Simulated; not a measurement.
# CdF2: convergence and level of theory in optics, part 2 of 2

Settings are changed, step by step, from a base run on CdF2.

DFT, PBE, plane-wave PAW, default files, scalar-relativistic, independent-particle optical response without local fields.

So far, electronic dielectric constant ε∞, mean over x, y and z (by symmetry where fewer were run): step 2 (spectrum) 2.95.

In doubt: masses and optical values from hybrid runs of this build are listed as unsure, which bears on optical spectra.

## Step 6: Functional r2SCAN

The geometry of step 2 again, with the functional and the cutoff changed.

One rung up from the GGA: a meta-GGA.

This step: DFT, r2SCAN, plane-wave PAW, default files, scalar-relativistic, independent-particle optical response without local fields.

Contents of input.yaml:

```yaml
crystal:
  lattice:
    - [0.0, 2.694, 2.694]
    - [2.694, 0.0, 2.694]
    - [2.694, 2.694, 0.0]
  atoms:
    - { symbol: Cd, position: [0.0, 0.0, 0.0] }
    - { symbol: F, position: [0.75, 0.75, 0.75] }
    - { symbol: F, position: [0.25, 0.25, 0.25] }
kpoints:
  mp_grid: { grid: [7, 7, 7] }
scf:
  occupations: { method: fixed }
hamiltonian:
  xc: r2scan
  pseudopotentials: { kind: paw }
output:
  optics:
    e_range: [0, 20]
    de: 0.05
    sigma: 0.15
    nscf_kmesh: { grid: [8, 8, 8] }
    bands: { spectra_wanted_up_to: 20 }
```

Total energies of two functionals don't compare. The cutoff isn't typed and follows the default for these files.

On the command line:

```console
$ dft run input.yaml --threads 4 --pin off --max-ram 8192MiB --backend cpu --events-out ev --progress --plain --runs-dir out
```

Numbers of over 12 decimals in the logs are rounded to 6 here.

Output:

```text
[...]
Crystal: 3 atoms, lattice volume = 39.104 Å³
Basis set: ecut = 500 eV, 965 PW (Γ), exchange–correlation on 120×120×120 points (64 copies of the dense FFT grid, shifted against one another)
Bands: 21, of which v1, the nominal top of the filled ones, is band 17 counted from 1 (16 counted from 0)
[...]
k-points: 20 of 343
[...]
SCF 1 converged in 9 iterations: F = -9889.378130 eV  dr2 = 5.17e-14
[...]
SCF converged after 9 iterations
Free energy (F): -9889.378130 eV
[...]
Fermi energy:    5.817347 eV
[...]
(head of the table of spectra)
# eps_inf(xx yy zz) = 2.695081 2.695081 2.695081
# eps_inf_bands = all
# eps_inf_summed_bands(xx yy zz) = 2.536215 2.536215 2.536215
# eps_inf_completed(xx yy zz) = 2.695081 2.695081 2.695081
# k_sum = mesh_cells
# eps2_relative_error = 0.0012
# eps_inf_relative_error = 0.0044
# f_sum_n_eff(xx yy zz) = 14.888914 14.888914 14.888914 of n_electrons = 34.000000
# f_sum_n_eff_momentum_only(xx yy zz) = 9.051785 9.051785 9.051785
# n_bands = 36
# n_bands_set_by = photon_energy
# valid_up_to_ev = 33.711722
# evaluated_top_ev = 141.300000
# all_electron_strengths = true
# band_completion = completed
# lanczos_steps = 7
# wanted_up_to_ev = 20.000000
# change_inside_cells = 0.0008 (estimated)
```

Run time: 4.5 s. Hardware: 4 threads of Intel Xeon 6975P-C (Granite Rapids), shared host; peak memory 0.81 GiB; 16 s of CPU time.

Numbers from this step:

- electronic dielectric constant ε∞, mean over x, y and z (by symmetry where fewer were run): 2.695
- absorption onset, first axis (α over 10⁴ cm⁻¹, or the direct gap if that lies higher): 4.541 eV
- main peak of Im epsilon, first axis: 10.94 eV
- least direct gap on the mesh: 4.307 eV
- bands summed: 36
- spectra valid up to: 33.71 eV
- program's estimate of the k-sum error in Im epsilon: 0.12 %
- electrons in the f-sum: 14.89

The Im ε has structure finer than the step of the table below, so its rows give means over 0.5 eV, whole bins alone (the curve runs from 0 to 20 eV). Peaks (eV: height): base run 10.30: 3.16, 12.40: 2.82, 13.75: 2.89, 17.65: 1.44; functional r2SCAN 10.95: 2.70, 13.10: 2.43, 14.85: 2.64, 18.65: 1.28.

The runs together. Im ε against photon energy; means over each step:

| photon energy (eV) | base run | functional r2SCAN |
| --- | --- | --- |
| 3.0 | 0 | 0 |
| 3.5 | 0.0116 | 0 |
| 4.0 | 0.268 | 5.7e-4 |
| 4.5 | 0.856 | 0.0797 |
| 5.0 | 1.11 | 0.547 |
| 5.5 | 1.23 | 0.880 |
| 6.0 | 1.29 | 1.02 |
| 6.5 | 1.32 | 1.10 |
| 7.0 | 1.33 | 1.14 |
| 7.5 | 1.33 | 1.16 |
| 8.0 | 1.17 | 1.16 |
| 8.5 | 1.01 | 1.15 |
| 9.0 | 1.36 | 0.948 |
| 9.5 | 1.23 | 0.952 |
| 10.0 | 2.35 | 1.13 |
| 10.5 | 2.71 | 1.46 |
| 11.0 | 1.27 | 2.46 |
| 11.5 | 0.967 | 1.64 |
| 12.0 | 1.65 | 0.883 |
| 12.5 | 2.32 | 1.26 |
| 13.0 | 1.63 | 2.14 |
| 13.5 | 2.46 | 1.57 |
| 14.0 | 2.71 | 1.45 |
| 14.5 | 2.51 | 2.20 |
| 15.0 | 1.82 | 2.57 |
| 15.5 | 1.19 | 2.36 |
| 16.0 | 1.12 | 1.82 |
| 16.5 | 1.02 | 1.02 |
| 17.0 | 0.717 | 1.04 |
| 17.5 | 1.30 | 0.980 |
| 18.0 | 1.12 | 0.704 |
| 18.5 | 0.936 | 1.19 |
| 19.0 | 0.808 | 1.02 |
| 19.5 | 0.614 | 0.933 |

ε∞ goes from 2.95 to 2.70, the least direct gap goes from 3.60 to 4.31 eV, the onset goes from 3.84 to 4.54 eV and the main peak goes from 10.3 to 10.9 eV, at 1.4 times the base run's time.

## Step 7: Static response with local fields, r2SCAN

A static field by perturbation theory: the induced potential is included, and the Born charges come with it.

This step: DFT, r2SCAN, plane-wave PAW, default files, scalar-relativistic, static field response by perturbation theory with local fields.

input.yaml, the sections that differ from step 6:

```yaml
dielectric: {}
# crystal, kpoints, scf, hamiltonian: as in step 6
# output: removed
```

Output:

```text
[...]
Crystal: 3 atoms, lattice volume = 39.104 Å³
Basis set: ecut = 500 eV, 965 PW (Γ), exchange–correlation on 120×120×120 points (64 copies of the dense FFT grid, shifted against one another)
Bands: 21, of which v1, the nominal top of the filled ones, is band 17 counted from 1 (16 counted from 0)
[...]
k-points: 40 of 343 (irreducible under 8 space group operations, time reversal used)
[...]
SCF 1 converged in 8 iterations: F = -9889.378130 eV  dr2 = 4.30e-11
[...]
DFPT response loops at Γ: preconditioner auto → none (the input reference at scf.mixing.eps_inf says where Resta's filter doesn't serve); β = 0.50; Broyden in place of MSR1
SCF converged after 8 iterations
Free energy (F): -9889.378130 eV
[...]
Fermi energy:    5.817341 eV
[...]
ε∞ (high-frequency dielectric tensor):
[...]
```

Run time: 3.5 s. Hardware: 4 threads; peak memory 0.77 GiB.

This step gave:

- electronic dielectric constant ε∞, mean over x, y and z (by symmetry where fewer were run): 2.646

ε∞ with local fields:

```
2.65 0.00 0.00
0.00 2.65 0.00
0.00 0.00 2.65
```

Diagonal elements. Born, by row:

| atom | Z*xx (e) | Z*yy (e) | Z*zz (e) |
| --- | --- | --- | --- |
| Cd1 | 2.443 | 2.443 | 2.443 |
| F2 | -1.221 | -1.221 | -1.221 |
| F3 | -1.221 | -1.221 | -1.221 |

The ε∞ with local fields is isotropic, 2.65.

## Step 8: Cost and result

Missteps, static runs and runs along another axis are left out of this table.

Times are for 4 threads of Intel Xeon 6975P-C (Granite Rapids), shared host. The series side by side:

| no. | run | electronic dielectric constant ε∞, mean over x, y and z (by symmetry where fewer were run) | least direct gap on the mesh (eV) | time | memory (GiB) |
| --- | --- | --- | --- | --- | --- |
| 1 | spectrum | 2.946 | 3.598 | 3.1 s | 0.70 |
| 2 | base functional on a coarse mesh, 7×7×7 (k not converged) | 2.694 | 3.598 | 0.86 s | 0.34 |
| 3 | hybrid HSE06 (k not converged) | 2.211 | 5.791 | 3.8 min | 1.4 |
| 4 | functional LDA | 3.077 | 3.286 | 3.2 s | 0.69 |
| 5 | functional r2SCAN | 2.695 | 4.307 | 4.5 s | 0.81 |

## Step 9: Outcome

```json
{
  "electronic dielectric constant ε∞, mean over x, y and z (by symmetry where fewer were run) (independent particles)": "2.95",
  "absorption onset, first axis (α over 10⁴ cm⁻¹, or the direct gap if that lies higher)": "3.84 eV",
  "main peak of Im epsilon, first axis": "10.3 eV",
  "centre of weight of the strongest loss peak in the window, first axis": "16.6 eV",
  "photocurrent from vertical transitions in a film 500 nm thick on a perfect mirror (two passes), AM1.5G, no front reflection, all carriers collected": "0.125 mA/cm²",
  "electronic dielectric constant ε∞, mean over x, y and z (by symmetry where fewer were run) (static response with local fields, r2SCAN)": "2.65"
}
```

**Reading.** ε∞ moves most in “hybrid HSE06, against base functional on a coarse mesh, 7×7×7” (-18 %), “functional r2SCAN” (-9 %) and “functional LDA” (+4 %). The absorption coefficient passes 10⁴ cm⁻¹ at 3.84 eV, in the ultraviolet, so the visible is passed. Across the runs of step 8 the electronic dielectric constant ε∞, mean over x, y and z (by symmetry where fewer were run) runs from 2.21 (hybrid HSE06 (k not converged)) to 3.08 (functional LDA), while the wall time spans a factor of 268. In the base spectrum excitons and phonon-assisted transitions are missing, and so are local fields; PBE gaps are as a rule too small, which pulls the onset down and ε∞ up. In the base run ε includes the program's bounded estimate of what the bands above those summed add.

[Logs are printed without paths, hosts, clocks, repeated set-up lines and the standing remarks that a program may print on its own settings, such as how far it seeks lower states.]

[Hosts, paths, dates, database ids (printed as entryN), source tags and the programs' standing remarks are cut or masked in the printed files.]
